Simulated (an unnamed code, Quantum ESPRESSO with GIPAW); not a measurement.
# Li3PO4 (Lithiophosphate): from the crystal structure to its NMR spectrum

What would the 31P NMR spectrum of Li3PO4 (Lithiophosphate) look like, and which site gives which line?

Solid-state NMR of this phase has given these values. 31P isotropic shift 10.8 ppm, in “Formation of Geopolymers Using Sodium Silicate Solution and Aluminum Orthophosphate” (2020; PMC7560488), quoting earlier work. Shifts are on the scales named with the reference lines below.

Method: DFT, PBEsol, plane-wave PAW (pslibrary 1.0.0 recipes), scalar-relativistic, GIPAW; a patched development version of the program, in Quantum ESPRESSO with GIPAW 8.0dev (patched build).

## (1) The starting structure

Symmetry: Pmn2_1, No. 31, orthorhombic system. The conventional cell has a = 6.115 Å, b = 5.239 Å, c = 4.855 Å, α = 90.00°, β = 90.00°, γ = 90.00°. Nearest to P lie 4 O at 1.56 Å. O has 1 P at 1.56 Å and 3 Li at 1.92 to 1.95 Å nearest. Nearest to O lie 1 P at 1.56 Å and 3 Li at 1.95 to 1.99 Å. Nearest to O lie 1 P at 1.56 Å and 3 Li at 1.96 to 2.02 Å. Li has 4 O at 1.95 to 2.02 Å nearest. Nearest to Li lie 4 O at 1.92 to 1.97 Å. Farther neighbours and most contacts between anions are not listed.

The cell is an entry of the Crystallography Open Database.

This structure had its atoms relaxed beforehand (DFT, PBEsol, plane-wave PAW (pslibrary 1.0.0 recipes), Quantum ESPRESSO with GIPAW), starting from the database entry, since shieldings follow bond lengths closely.

## (2) The SCF step

GIPAW is a response on top of the ground state, so the wavefunctions come first. Their errors pass straight into the induced current, hence the tight threshold. No empty states are asked for: the response is solved without them. The mesh has a spacing of 0.44 Å⁻¹ at most. The PAW files were made with ld1.x from the pslibrary 1.0.0 recipes, with GIPAW reconstruction switched on.

Input file scf.in:

```
&control
  calculation = 'scf'
  prefix = 'x'
  outdir = './tmp/'
  pseudo_dir = './'
/
&system
  ibrav = 0
  nat = 16
  ntyp = 3
  ecutwfc = 55
  ecutrho = 330
  nbnd = 38
/
&electrons
  conv_thr = 1.0d-10
  mixing_beta = 0.7
  electron_maxstep = 100
/
ATOMIC_SPECIES
  P 30.974 P.pbesol-n-kjpaw_psl.1.0.0-gipaw.UPF
  O 15.999 O.pbesol-n-kjpaw_psl.1.0.0-gipaw.UPF
  Li 6.940 Li.pbesol-sl-kjpaw_psl.1.0.0-gipaw.UPF
CELL_PARAMETERS angstrom
  6.11500000 0.00000000 0.00000000
  0.00000000 5.23940000 0.00000000
  0.00000000 0.00000000 4.85540000
ATOMIC_POSITIONS crystal
  P 0.50000000 0.17460478 0.49875051
  P 0.00000000 0.82539522 -0.00124949
  O 0.00000000 0.81975894 0.31918065
  O 0.50000000 0.18024106 0.81918065
  O 0.50000000 0.89268420 0.39685928
  O 0.00000000 0.10731580 0.89685928
  O 0.70891283 0.31383847 0.39223458
  O 0.79108717 0.68616153 0.89223458
  O 0.29108717 0.31383847 0.39223458
  O 0.20891283 0.68616153 0.89223458
  Li 0.00000000 0.15678356 0.49015051
  Li 0.50000000 0.84321644 0.99015051
  Li 0.74704066 0.67300209 0.49084495
  Li 0.75295934 0.32699791 0.99084495
  Li 0.25295934 0.67300209 0.49084495
  Li 0.24704066 0.32699791 0.99084495
K_POINTS automatic
  3 3 3 0 0 0
```

Run with:

```console
> mpirun -np 4 pw.x -nk 4 -in scf.in > scf.out
```

Output:

```text
using ibrav=0 with symmetry is DISCOURAGED, use correct ibrav instead

     bravais-lattice index     =            0
     lattice parameter (alat)  =      11.5557  a.u.
     unit-cell volume          =    1049.7832 (a.u.)^3
     number of atoms/cell      =           16
     number of atomic types    =            3
     number of electrons       =        76.00
     number of Kohn-Sham states=           38
     kinetic-energy cutoff     =      55.0000  Ry
     charge density cutoff     =     330.0000  Ry
     scf convergence threshold =      1.0E-10
     mixing beta               =       0.7000
     number of iterations used =            8  plain     mixing
     Exchange-correlation= SLA-PW-PSX-PSC
                           (   1   4  10   8   0   0   0)
[...]
P                 5.00    30.97400     P ( 1.00)
     O                 6.00    15.99900     O ( 1.00)
     Li                3.00     6.94000     Li( 1.00)

      4 Sym. Ops. (no inversion) found ( 2 have fractional translation)
[...]
number of k points=     8
[...]
Dense  grid:   106271 G-vectors     FFT dimensions: (  72,  60,  54)

     Smooth grid:    57803 G-vectors     FFT dimensions: (  60,  48,  48)

     Check: negative core charge=   -0.000004

     Initial potential from superposition of free atoms

     starting charge      75.9709, renormalised to      76.0000
     Starting wfcs are   70 randomized atomic wfcs

     Self-consistent Calculation

     iteration #  1     ecut=    55.00 Ry     beta= 0.70
     Davidson diagonalization with overlap
     ethr =  1.00E-02,  avg # of iterations =  2.0

     total energy              =    -526.63794766 Ry
     estimated scf accuracy    <       3.84797915 Ry

     iteration #  2     ecut=    55.00 Ry     beta= 0.70
     Davidson diagonalization with overlap
     ethr =  5.06E-03,  avg # of iterations =  6.1

     total energy              =    -528.81069653 Ry
     estimated scf accuracy    <       2.39293581 Ry

     iteration #  3     ecut=    55.00 Ry     beta= 0.70
     Davidson diagonalization with overlap
     ethr =  3.15E-03,  avg # of iterations =  2.0

     total energy              =    -528.75556250 Ry
     estimated scf accuracy    <       0.56976119 Ry

[...]
total energy              =    -529.22332092 Ry
[...]
iteration # 19     ecut=    55.00 Ry     beta= 0.70
     Davidson diagonalization with overlap
     ethr =  3.08E-11,  avg # of iterations =  5.9

     total energy              =    -529.22332093 Ry
     estimated scf accuracy    <          4.9E-09 Ry

     iteration # 20     ecut=    55.00 Ry     beta= 0.70
     Davidson diagonalization with overlap
     ethr =  6.43E-12,  avg # of iterations =  6.6

     End of self-consistent calculation
     [one-electron energies left out]

!    total energy              =    -529.22332093 Ry
     total all-electron energy =     -2657.523104 Ry
     estimated scf accuracy    <          5.0E-11 Ry

     The total energy is the sum of the following terms:
     one-electron contribution =    -154.54073284 Ry
     hartree contribution      =     109.24516026 Ry
     xc contribution           =     -90.29352189 Ry
     ewald contribution        =    -239.21375365 Ry
     one-center paw contrib.   =    -154.42047281 Ry

     convergence has been achieved in  20 iterations
[...]
JOB DONE.
```

Elapsed: 92 s, on 4 MPI ranks of Arm Neoverse N1, shared host; peak memory 0.89 GiB; 6.2 min of CPU time.

It converged in 20 cycles to an estimated accuracy of 5e-11 Ry, on 8 irreducible k-points.

## (3) GIPAW: job nmr

The job finds the current that a weak uniform field induces (applied as a long wave, q_gipaw) and the field that this current makes at each nucleus. On atoms with p or d valence electrons much of the paramagnetic part arises close to the nucleus, where the PAW partial waves rebuild the true states. pawproj makes the reconstruction use the PAW data sets' own projectors.

Input file nmr.in:

```
&inputgipaw
  job = 'nmr'
  prefix = 'x'
  tmp_dir = './tmp/'
  restart_mode = 'from_scratch'
  verbosity = 'low'
  q_gipaw = 0.01
  spline_ps = .true.
  conv_threshold = 1.0d-11
  use_nmr_macroscopic_shape = .false.
  pawproj(1) = .true.
  pawproj(2) = .true.
  pawproj(3) = .true.
/
```

Run with:

```console
> mpirun -np 4 gipaw.x -in nmr.in > nmr.out
```

Output:

```text
[banner, memory and clock lines left out]
[a note of our patched build left out]

     Parallelizing q-star over 1 images

     IMPORTANT: XC functional enforced from input :
     Exchange-correlation= PBESOL
                           (   1   4  10   8   0   0   0)
     Any further DFT definition will be discarded
     Please, verify this is what you really want

     Check: negative core charge=   -0.000004
[...]
alpha_pv=     83.2256 eV

     spline_ps is .false., expect some extrapolation errors

     q-space interpolation up to    66.00 Rydberg

     GIPAW job: nmr
     NMR macroscopic correction: no
[...]
Computing the magnetic susceptibility     isolve=0    ethr=  0.1000E-10
     Starting from scratch
     k-point #    1 of     8      pool #  1    cpu time:       2.0
[...]
End of magnetic susceptibility calculation

     f-sum rule (1st term):
           -65.9457          0.0000          0.0000
             0.0000        -65.9497          0.0000
             0.0000          0.0000        -65.9384

     f-sum rule (2nd term):
            -1.2782          0.0000          0.0000
             0.0000         -1.2749          0.0000
             0.0000          0.0000         -1.2879

     f-sum rule (should be   -67.2200):
           -67.2239          0.0000          0.0000
             0.0000        -67.2246          0.0000
             0.0000          0.0000        -67.2263

[... susceptibilities left out ...]
     Contributions to the NMR chemical shifts: -------------------------------

     Macroscopic shape contribution in ppm:                    0.00
             0.0000          0.0000          0.0000
             0.0000          0.0000          0.0000
             0.0000          0.0000          0.0000

     Core contribution in ppm:

     Atom  1  P   pos: (  0.500000  0.149603  0.396015)  core sigma:         907.87
     Atom  2  P   pos: (  0.000000  0.707208 -0.000992)  core sigma:         907.87
     Atom  3  O   pos: (  0.000000  0.702379  0.253434)  core sigma:         270.50
     Atom  4  O   pos: (  0.500000  0.154433  0.650441)  core sigma:         270.50
     Atom  5  O   pos: (  0.500000  0.764862  0.315112)  core sigma:         270.50
     Atom  6  O   pos: (  0.000000  0.091949  0.712119)  core sigma:         270.50
     Atom  7  O   pos: (  0.708913  0.268900  0.311440)  core sigma:         270.50
     Atom  8  O   pos: (  0.791087  0.587911  0.708447)  core sigma:         270.50
     Atom  9  O   pos: (  0.291087  0.268900  0.311440)  core sigma:         270.50
     Atom 10  O   pos: (  0.208913  0.587911  0.708447)  core sigma:         270.50
     Atom 11  Li  pos: (  0.000000  0.134334  0.389187)  core sigma:           0.00
     Atom 12  Li  pos: (  0.500000  0.722477  0.786194)  core sigma:           0.00
     Atom 13  Li  pos: (  0.747041  0.576636  0.389738)  core sigma:           0.00
     Atom 14  Li  pos: (  0.752959  0.280175  0.786745)  core sigma:           0.00
     Atom 15  Li  pos: (  0.252959  0.576636  0.389738)  core sigma:           0.00
     Atom 16  Li  pos: (  0.247041  0.280175  0.786745)  core sigma:           0.00

     Bare contribution in ppm:

     Atom  1  P   pos: (  0.500000  0.149603  0.396015)  bare sigma:         -42.42
[...]
Atom  2  P   pos: (  0.000000  0.707208 -0.000992)  bare sigma:         -42.42
[...]
Atom  3  O   pos: (  0.000000  0.702379  0.253434)  bare sigma:          43.97
[...]
Atom  4  O   pos: (  0.500000  0.154433  0.650441)  bare sigma:          43.97
[...]
Atom  5  O   pos: (  0.500000  0.764862  0.315112)  bare sigma:          43.64
[...]
Atom  6  O   pos: (  0.000000  0.091949  0.712119)  bare sigma:          43.64
[...]
Atom  7  O   pos: (  0.708913  0.268900  0.311440)  bare sigma:          42.93
[...]
Atom  8  O   pos: (  0.791087  0.587911  0.708447)  bare sigma:          42.93
[...]
Atom  9  O   pos: (  0.291087  0.268900  0.311440)  bare sigma:          42.93
[...]
Atom 10  O   pos: (  0.208913  0.587911  0.708447)  bare sigma:          42.93
[...]
Atom 11  Li  pos: (  0.000000  0.134334  0.389187)  bare sigma:          12.76
[...]
Atom 12  Li  pos: (  0.500000  0.722477  0.786194)  bare sigma:          12.76
[...]
Atom 13  Li  pos: (  0.747041  0.576636  0.389738)  bare sigma:          12.92
[...]
Atom 14  Li  pos: (  0.752959  0.280175  0.786745)  bare sigma:          12.92
[...]
Atom 15  Li  pos: (  0.252959  0.576636  0.389738)  bare sigma:          12.92
[...]
Atom 16  Li  pos: (  0.247041  0.280175  0.786745)  bare sigma:          12.92
[...]
Diamagnetic contribution in ppm:

     Atom  1  P   pos: (  0.500000  0.149603  0.396015)  dia sigma:          -2.05
[...]
Atom  2  P   pos: (  0.000000  0.707208 -0.000992)  dia sigma:          -2.05
[...]
Atom  3  O   pos: (  0.000000  0.702379  0.253434)  dia sigma:          17.94
[...]
Atom  5  O   pos: (  0.500000  0.764862  0.315112)  para_oo sigma:          -3.16
[...]
Atom  6  O   pos: (  0.000000  0.091949  0.712119)  para_oo sigma:          -3.16
[...]
Atom  7  O   pos: (  0.708913  0.268900  0.311440)  para_oo sigma:          -3.15
[...]
Atom  8  O   pos: (  0.791087  0.587911  0.708447)  para_oo sigma:          -3.15
[...]
Atom  9  O   pos: (  0.291087  0.268900  0.311440)  para_oo sigma:          -3.15
[...]
Atom 10  O   pos: (  0.208913  0.587911  0.708447)  para_oo sigma:          -3.15
[...]
Atom 11  Li  pos: (  0.000000  0.134334  0.389187)  para_oo sigma:          -0.01
[...]
Atom 12  Li  pos: (  0.500000  0.722477  0.786194)  para_oo sigma:          -0.01
[...]
Atom 13  Li  pos: (  0.747041  0.576636  0.389738)  para_oo sigma:          -0.01
[...]
Atom 14  Li  pos: (  0.752959  0.280175  0.786745)  para_oo sigma:          -0.01
[...]
Atom 15  Li  pos: (  0.252959  0.576636  0.389738)  para_oo sigma:          -0.01
[...]
Atom 16  Li  pos: (  0.247041  0.280175  0.786745)  para_oo sigma:          -0.01
[...]
Paramagnetic US L_R Q_R contribution in ppm:

     Atom  1  P   pos: (  0.500000  0.149603  0.396015)  para_lq sigma:          22.97
[...]
Atom  2  P   pos: (  0.000000  0.707208 -0.000992)  para_lq sigma:          22.97
[...]
Atom  3  O   pos: (  0.000000  0.702379  0.253434)  para_lq sigma:        -206.18
[...]
Atom  4  O   pos: (  0.500000  0.154433  0.650441)  para_lq sigma:        -206.18
[...]
Atom  5  O   pos: (  0.500000  0.764862  0.315112)  para_lq sigma:        -206.68
[...]
Atom  6  O   pos: (  0.000000  0.091949  0.712119)  para_lq sigma:        -206.68
[...]
Atom  7  O   pos: (  0.708913  0.268900  0.311440)  para_lq sigma:        -206.93
[...]
Atom  8  O   pos: (  0.791087  0.587911  0.708447)  para_lq sigma:        -206.93
[...]
Atom  9  O   pos: (  0.291087  0.268900  0.311440)  para_lq sigma:        -206.93
[...]
Atom 10  O   pos: (  0.208913  0.587911  0.708447)  para_lq sigma:        -206.93
[...]
Atom 11  Li  pos: (  0.000000  0.134334  0.389187)  para_lq sigma:          -0.19
[...]
Atom 12  Li  pos: (  0.500000  0.722477  0.786194)  para_lq sigma:          -0.19
[...]
Atom 13  Li  pos: (  0.747041  0.576636  0.389738)  para_lq sigma:          -0.21
[...]
Atom 14  Li  pos: (  0.752959  0.280175  0.786745)  para_lq sigma:          -0.21
[...]
Atom 15  Li  pos: (  0.252959  0.576636  0.389738)  para_lq sigma:          -0.21
[...]
Atom 16  Li  pos: (  0.247041  0.280175  0.786745)  para_lq sigma:          -0.21
[...]
Total NMR chemical shifts in ppm: ---------------------------------------
     (adopting the Simpson convention for anisotropy and asymmetry)-----------

     Atom  1  P   pos: (  0.500000  0.149603  0.396015)  Total sigma:         257.07
           257.3753         -0.0000          0.0000
            -0.0000        257.8437         -1.3906
             0.0000         -0.7268        256.0017

     P       1    anisotropy:     -2.33    eta:    0.6117
[...]
Atom  2  P   pos: (  0.000000  0.707208 -0.000992)  Total sigma:         257.07
[... its tensor is left out ...]
     Atom  3  O   pos: (  0.000000  0.702379  0.253434)  Total sigma:         156.85
           131.0291         -0.0000         -0.0000
             0.0000        130.5939         -0.1060
             0.0000         -0.9223        208.9335

     O       3    anisotropy:     78.13    eta:    0.0084
[...]
Atom  4  O   pos: (  0.500000  0.154433  0.650441)  Total sigma:         156.85
[... its tensor is left out ...]
     Atom  5  O   pos: (  0.500000  0.764862  0.315112)  Total sigma:         155.68
           130.6270          0.0000          0.0000
             0.0000        193.4613         21.0714
             0.0000         21.5654        142.9613

     O       5    anisotropy:     68.36    eta:    0.0996
[...]
Atom  6  O   pos: (  0.000000  0.091949  0.712119)  Total sigma:         155.68
[... its tensor is left out ...]
     Atom  7  O   pos: (  0.708913  0.268900  0.311440)  Total sigma:         153.14
           178.4340         29.2468        -21.7294
            30.2442        145.2069        -12.9269
           -21.7688        -13.3918        135.7707

     O       7    anisotropy:     78.09    eta:    0.0276
[...]
Atom  8  O   pos: (  0.791087  0.587911  0.708447)  Total sigma:         153.14
[... its tensor is left out ...]
     Atom  9  O   pos: (  0.291087  0.268900  0.311440)  Total sigma:         153.14
[... its tensor is left out ...]
     Atom 10  O   pos: (  0.208913  0.587911  0.708447)  Total sigma:         153.14
[... its tensor is left out ...]
     Atom 11  Li  pos: (  0.000000  0.134334  0.389187)  Total sigma:          80.16
            82.3886         -0.0000          0.0000
             0.0000         78.0672          0.6735
             0.0000          1.1291         80.0168

     Li     11    anisotropy:     -3.66    eta:    0.8264
[...]
Atom 12  Li  pos: (  0.500000  0.722477  0.786194)  Total sigma:          80.16
[... its tensor is left out ...]
     Atom 13  Li  pos: (  0.747041  0.576636  0.389738)  Total sigma:          79.72
            78.8574          0.5353         -0.0671
             0.0033         81.2679         -0.3049
            -0.6494         -0.5948         79.0340

     Li     13    anisotropy:      2.52    eta:    0.3634
[...]
Atom 14  Li  pos: (  0.752959  0.280175  0.786745)  Total sigma:          79.72
[... its tensor is left out ...]
     Atom 15  Li  pos: (  0.252959  0.576636  0.389738)  Total sigma:          79.72
[... its tensor is left out ...]
     Atom 16  Li  pos: (  0.247041  0.280175  0.786745)  Total sigma:          79.72
[... its tensor is left out ...]
```

Run time: 16 min. Hardware: 4 MPI ranks; peak memory 0.55 GiB.

The f-sum rule is met to 0.0063 of 67.2 (0.009 %). Converged shieldings require that this miss be small, but a small miss does not prove them.

From the symmetric part of each tensor, with principal values σ11 ≤ σ22 ≤ σ33: σ_iso is their mean, the span is σ33 − σ11 and the skew 3(σ_iso − σ22)/span. (gipaw.x prints an anisotropy in another convention.)

| site | atom no. | atoms in cell | σ_iso (ppm) | span (ppm) | skew |
| --- | --- | --- | --- | --- | --- |
| P | 1 | 2 | 257.1 | 2.8 | -0.32 |
| O(1) | 3 | 2 | 156.9 | 78.3 | 0.99 |
| O(2) | 5 | 2 | 155.7 | 70.6 | 0.87 |
| O(3) | 7 | 4 | 153.1 | 78.8 | 0.96 |
| Li(1) | 11 | 2 | 80.16 | 4.67 | -0.14 |
| Li(2) | 13 | 4 | 79.72 | 2.82 | 0.57 |

The macroscopic shape term is switched off. For a spherical sample the valence susceptibility of this run would add about 8 ppm to every site, a rough estimate, since the susceptibility converges slowly and lacks part of the PAW terms. Differences within the crystal don't depend on it, but shieldings of different compounds can't be compared to better than a few ppm without it.

In this run the largest span is that of O(3) (site symmetry 1), with principal values 126.4, 127.8 and 205.2 ppm. On O(2) the most shielded direction lies along its short bond to P: a field along the bond can't mix the bonding orbital with those across it, so the paramagnetic term is smallest there. On O(3) the most shielded direction lies along its short bond to P: a field along the bond can't mix the bonding orbital with those across it, so the paramagnetic term is smallest there.

[end of part 1 of 2]

[Banner, clock, file and message-heading lines were taken out of the pw.x and gipaw.x logs.]

[Logs are printed without paths, hosts, clocks, repeated set-up lines and the standing remarks that a program may print on its own settings, such as how far it seeks lower states.]

[Hosts, paths, dates, database ids (printed as entryN), source tags and the programs' standing remarks are cut or masked in the printed files.]

[Where no reference line passes its bar on scatter, no shift is given, so a measured shift of this compound may stand uncompared.]
